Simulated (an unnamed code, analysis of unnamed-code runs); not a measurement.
# Formation energy and levels of the substitutional impurity Se_Cl in Li2ZnCl4 (Fd-3m)

Wanted: the transition levels of a substitutional impurity in Li2ZnCl4 (Fd-3m), from a cell of 56 host atoms with 1 Cl taken out and 1 Se put in.

Main program and level: unnamed code; place-levels on PBEsol runs: charge-transition levels and formation energies with image-charge correction and potential alignment at the atomic sites; PAW set soft_1.

### Step 1. Set-up

The cell holds 56 atoms: 16 Li, 8 Zn, 31 Cl and 1 Se. Its edges and angles: a = 10.232 Å, b = 10.232 Å, c = 10.232 Å, α = 90.0°, β = 90.0°, γ = 90.0°. It derives from Li2ZnCl4 (space group Fd-3m). Nearest the centre at fractional (0.378, 0.622, 0.622): Se26 at 0.00 Å, Zn22 at 2.28 Å, Li1 at 2.52 Å, Li6 at 2.52 Å, Li12 at 2.52 Å, Cl56 at 3.52 Å, Cl51 at 3.52 Å, Cl33 at 3.52 Å.

Known beforehand: the electronic dielectric constant, 3.24, and the static one, 8.04, from a response run on this crystal (DFPT, PBEsol) at that run's own cell.

The cell's shortest repeat is 10.2 Å.

### Step 2. What was run first

A transition level is the Fermi level at which two charge states cost the same, so each charge needs its own total energy, at its own relaxed structure.

Each atom starts 0.05 Å or so off its site in a random direction: a symmetric start keeps its symmetry, and would miss off-centre moves and Jahn–Teller distortions. Forces are taken at the zone centre alone. The cell holds 1 electron more than the neutral one, with a uniform background that keeps it neutral on the whole.

The sampling was tested on the host first: at the k-points planned (1x1x1 Gamma-centred) its energy lies 0.006 eV an atom from the dense-mesh value, under the bound of 0.02 eV set for this test; that bounds the host's error, not the defect's.

One of the inputs; charge, spin and start change from state to state.

The input, qm1.relax_smeared/input.yaml:

```yaml
crystal:
  lattice:
    - [10.23227833, 0.0, 0.0]
    - [0.0, 10.23227833, 0.0]
    - [0.0, 0.0, 10.23227833]
  atoms:
    - { symbol: Li, position: [0.375, 0.375, 0.625] }
    - { symbol: Li, position: [0.375, 0.875, 0.125] }
[... 3 atom lines left out ...]
    - { symbol: Li, position: [0.375, 0.625, 0.375] }
[... 5 atom lines left out ...]
    - { symbol: Li, position: [0.625, 0.625, 0.625] }
[... 5 atom lines left out ...]
    - { symbol: Zn, position: [0.0, 0.5, 0.5] }
    - { symbol: Zn, position: [0.5, 0.0, 0.5] }
    - { symbol: Zn, position: [0.5, 0.5, 0.0] }
[... 1 atom line left out ...]
    - { symbol: Zn, position: [0.25, 0.75, 0.75] }
[... 3 atom lines left out ...]
    - { symbol: Cl, position: [0.37837204, 0.62162796, 0.62162796] }
[... 2 atom lines left out ...]
    - { symbol: Cl, position: [0.37162796, 0.37162796, 0.87162796] }
    - { symbol: Cl, position: [0.37162796, 0.87162796, 0.37162796] }
[... 2 atom lines left out ...]
    - { symbol: Cl, position: [0.37837204, 0.37837204, 0.37837204] }
    - { symbol: Cl, position: [0.37837204, 0.87837204, 0.87837204] }
[... 6 atom lines left out ...]
    - { symbol: Cl, position: [0.12837204, 0.37162796, 0.62837204] }
[... 2 atom lines left out ...]
    - { symbol: Cl, position: [0.62837204, 0.87162796, 0.62837204] }
[... 1 atom line left out ...]
    - { symbol: Cl, position: [0.12837204, 0.62837204, 0.37162796] }
[... 1 atom line left out ...]
    - { symbol: Cl, position: [0.62837204, 0.62837204, 0.87162796] }
[... 1 atom line left out ...]
    - { symbol: Cl, position: [0.12162796, 0.87837204, 0.62162796] }
    - { symbol: Cl, position: [0.62162796, 0.37837204, 0.62162796] }
[... 2 atom lines left out ...]
    - { symbol: Cl, position: [0.12162796, 0.62162796, 0.87837204] }
[... 1 atom line left out ...]
    - { symbol: Cl, position: [0.62162796, 0.62162796, 0.37837204] }
  supercell: [1, 1, 1]
  defects: [{ substitution: { at: 25, symbol: Se } }]
total_charge: -1
basis:
  ecutwfc: 420
  xc_grid: 2
hamiltonian:
  xc: pbesol
  pseudopotentials: { kind: paw, paw: { folder: soft_1 }, xc_functional: pbe }
kpoints:
  mp_grid: { grid: [1, 1, 1] }
scf:
  occupations: { method: fermi_dirac, width: 0.01 }
  max_iter: 100
output:
  forces: true
  charged_corrections: { epsilon: 3.24, static_epsilon: 8.04 }
relax:
  f_tol: 0.01
  max_steps: 80
  random_displacement: { amplitude: 0.05, seed: 9895 }
checkpoint:
  write: "../qm1.relax_smeared.run"
  compress: false
  write_wavefunctions: true
  write_every: 100000
```

Launch:

```
$ dft run input.yaml --threads 4 --pin off --max-ram 7536MiB --backend cpu --events-out ev --progress --plain --runs-dir out
```

The run of this state that the levels use, under PBEsol:

The input, qm1.point/input.yaml:

```yaml
crystal:
  checkpoint: "../qm1.relax_smeared.run"
  host: checkpoint
total_charge: -1
basis:
  ecutwfc: 420
  xc_grid: 2
hamiltonian:
  xc: pbesol
  pseudopotentials: { kind: paw, paw: { folder: soft_1 }, xc_functional: pbe }
kpoints:
  mp_grid: { grid: [1, 1, 1] }
scf:
  occupations: { method: fermi_dirac, width: 0.01 }
  max_iter: 100
output:
  forces: true
  eigenvalues: true
  charged_corrections:
    epsilon: 3.24
    static_epsilon: 8.04
    defect_position: [0.378372, 0.621628, 0.621628]
  eigenstates: { localisation: true }
  populations: true
  band_densities: [{ bands: [v1, v1] }, { bands: [c1, c1] }]
  write_density: true
  write_potential: true
  volumetric_format: npy
  elf: true
checkpoint:
  read: "../qm1.relax_smeared.run"
  write: "../qm1.point.run"
  compress: false
  write_wavefunctions: false
  write_every: 100000
```

Relaxations under PBEsol at the zone centre alone; times on 4 threads of Arm Neoverse N1, shared host:

| charge | moment (μB) | occupations | outcome | steps | largest displacement against the far atoms (Å) | time |
| --- | --- | --- | --- | --- | --- | --- |
| −1 | 0 | fermi-dirac | converged | 5 | 0.13 | 59 s |
| 0 | 1 | fermi-dirac | converged | 7 | 0.27 | 2.8 min |

Single points under PBEsol at the zone centre alone; times on 4 threads of Arm Neoverse N1, shared host:

| charge | moment (μB) | occupations | outcome | time |
| --- | --- | --- | --- | --- |
| −1 | 0 | fermi-dirac | converged | 11 s |
| 0 | 1 | fermi-dirac | converged | 29 s |

Distances (Å) from Se26 to the nearest atoms after relaxation with PBEsol:

| charge | moment (μB) | 1. | 2. | 3. | 4. | 5. | 6. |
| --- | --- | --- | --- | --- | --- | --- | --- |
| −1 | 0 | Zn 2.26 | Li 2.44 | Li 2.44 | Li 2.44 | Cl 3.49 | Cl 3.50 |
| 0 | 1 | Zn 2.34 | Li 2.58 | Li 2.62 | Li 2.81 | Cl 3.46 | Cl 3.46 |

### Step 3. Placing the levels, PBEsol

A charged cell interacts with its images and the background, and its potential has another zero than the host's. place-levels removes the first by a point-charge model, screened by the static dielectric constant since the ions have relaxed around the charge, and the second by comparing potentials at atoms far from the defect.

The host is a run of the defect-free crystal in the same cutoffs, grids and k-points, so that basis and sampling errors cancel in part in the differences. Its band edges come from a run of the primitive cell that searches the zone for them. Chemical potentials are energies per atom of Cl (Cl2 molecule) and Se (trigonal (grey) selenium), run with the same functional and cutoff.

The input, levels.point.yaml:

```yaml
host:
  run: host.point.run
  levels_from: { run: edges.point.run }
states: [qm1.point.run, q0_M1.point.run]
geometry_from:
  qm1.point.run: qm1.relax_smeared.run
  q0_M1.point.run: q0_M1.relax_smeared.run
  host.point.run: host.relax.run
chemical_potentials:
  Cl:
    energy: -1060.712045
    dataset: "<sha256 of the dataset>"
  Se:
    energy: -5424.216155
    dataset: "<sha256 of the dataset>"
epsilon: 3.24
static_epsilon: 8.04
vertical:
  - { from: qm1.point.run, to: qm1.point_neutral.run }
```

Launch:

```
$ dft place-levels levels.point.yaml -- --threads 4 --pin off --max-ram 7536MiB
```

Numbers of over 12 decimals in the logs are rounded to 6 here.

The log of the run:

```text
[... repeated set-up lines and file paths are left out, and long positions are rounded to six places ...]
(0/-1) 2.097 eV above the valence edge, 2.096 eV under the conduction edge
formation energy of charge 0: +3.005 eV with the Fermi level at the valence edge
formation energy of charge -1: +5.102 eV with the Fermi level at the valence edge
vertical -1 to 0: no energy, since no alignment is typed
  the change from vertical[0].from (qm1.point.run) to vertical[0].to (qm1.point_neutral.run): by its potential at epsilon 3.24 it stands at 0.372 0.627 0.626, with an rms radius of about 2.0 Å (1.2 1.2 1.2 Å across the planes of the cell's vectors); [...]
  edges by pbesol of host.levels_from (edges.point.run), its mesh sampled to repeats of 36.18 Å (the valence edge -0.009 eV and the conduction edge -0.003 eV from those of the host's own run), gap 4.193 eV; the host is sampled to repeats of 10.23 Å
  the defect's cells are sampled to repeats of 10.23 Å, like sampling
  charge 0: +0.002 eV for its dipole among its images, +0.000 omitted
  charge -1: -67882.6177 eV with its correction of +0.161 eV, at epsilon 8.04, aligned at sites: +0.0877 eV, mean over 29 atomic sites at or beyond 5.12 Å from the defect at [0.3784, 0.6216, 0.6216], with +0.000000 for the charge's moments and without [...]
  of states[1] (q0_M1.point.run): its only k-point is the zone centre, where a defect's energies can be off by tenths of an eV or more: see "From the zone centre to a mesh" in the quickstart
  of states[0] (qm1.point.run): its only k-point is the zone centre, where a defect's energies can be off by tenths of an eV or more: see "From the zone centre to a mesh" in the quickstart
  of vertical[0].from (qm1.point.run): its only k-point is the zone centre, where a defect's energies can be off by tenths of an eV or more: see "From the zone centre to a mesh" in the quickstart
  vertical[0].to (qm1.point_neutral.run): levels filled in part (TS 0.014 eV): its energy is of no whole electron's
  of vertical[0].to (qm1.point_neutral.run): its only k-point is the zone centre, where a defect's energies can be off by tenths of an eV or more: see "From the zone centre to a mesh" in the quickstart
```

Wall time 0.36 s (4 threads of Arm Neoverse N1, shared host).

Levels between the charges placed, in eV above the valence top:

|  | gap (eV) | (0/−1) |
| --- | --- | --- |
| PBEsol | 4.19 | 2.10 |

Corrections by state:

| charge | moment (μB) | image terms and alignment (eV) | band filling (eV) | ε used | over the lowest of its charge, as the program ranks them, band filling apart (eV) |
| --- | --- | --- | --- | --- | --- |
| 0 | 1.0 | 0.002 | - | - | 0.000 |
| −1 | 0.0 | 0.161 | - | 8.04 | 0.000 |

The charged structures listed were also run neutral, and place-levels reads from each pair, by the potential or the spins, how wide the charge is by which they differ; that can be the carrier of either run.

| charge | rms radius (Å) | spread where it is widest against the cell (Å) | wide from (Å) | reading |
| --- | --- | --- | --- | --- |
| −1 | 2.0 | 1.16 | 1.77 | narrow |

The neutral runs of these pairs need not share the spin of the lowest neutral state, and very wide values only mean spread over the cell.

From the program's caveats on the states, each cut to its opening words:

- charge 0 (1 μB), −1: its only k-point is the zone centre, where a defect's energies can be off by tenths of an eV or more

Chemical potentials of the elements' reference phases, run alike. Formation energies (elemental references), with the Fermi level at the valence top and at the conduction bottom (gap 4.19 eV):

| charge | at valence top (eV) | at conduction bottom (eV) | correction included (eV) |
| --- | --- | --- | --- |
| 0 | 3.01 | 3.01 | 0.00 |
| −1 | 5.10 | 0.91 | 0.16 |

Fermi level (eV), lowest formation energy (eV) and a bar from the least value:
```
     0.00       3.01 ##############################
     0.38       3.01 ##############################
     0.76       3.01 ##############################
     1.14       3.01 ##############################
     1.52       3.01 ##############################
     1.90       3.01 ##############################
     2.29       2.81 ###########################
     2.67       2.43 ######################
     3.05       2.05 ################
     3.43       1.67 ###########
     3.81       1.29 #####
     4.19       0.91
```

### Step 4. Outcome

| Quantity | Value |
| --- | --- |
| gap of the host | 4.19 eV (PBEsol) |
| level (0/minus 1) | 2.10 eV above the valence top |
| lowest of the charges placed, just above the valence top (0.02 eV) | 0 |
| lowest of the charges placed, just below the conduction bottom (0.02 eV) | −1 |
| lowest formation energy at mid-gap of the charges run, elemental references | 3.01 eV |

In words: Of the charges placed (−1 and 0), the lowest changes at 2.10 eV (0/−1) above the valence top, in a gap of 4.19 eV. Charges above 0 and below −1 were not placed, so these runs say nothing of levels that involve them. States placed: 0 at 1 μB; −1 at 0 μB. Other spin states or structures, where not listed, weren't placed. Se is taken at its element; compounds, which aren't counted here, bound the chemical potentials and would shift these formation energies. Limits: sampling at the zone centre alone can move energies of charged and open-shell states by tenths of an eV or more in cells of this size; PBEsol makes the gap too small and tends to spread out bound carriers; where a gas molecule sets a chemical potential or the host's formation energy, its binding is uncorrected.

[Logs are printed without paths, hosts, clocks, repeated set-up lines and the standing remarks that a program may print on its own settings, such as how far it seeks lower states.]

[Hosts, paths, dates, database ids (printed as entryN), source tags and the programs' standing remarks are cut or masked in the printed files.]

[Where a table of states has a column of steps, it counts the stored structures, which are thinned; the runs took as many ionic steps or more.]

[A defect's name tells the site on which it was built; relaxed atoms can leave that site.]

[For some hosts the program warned that the k-mesh of the response run may be too coarse for force constants and the static dielectric constant; such warnings are not shown here.]
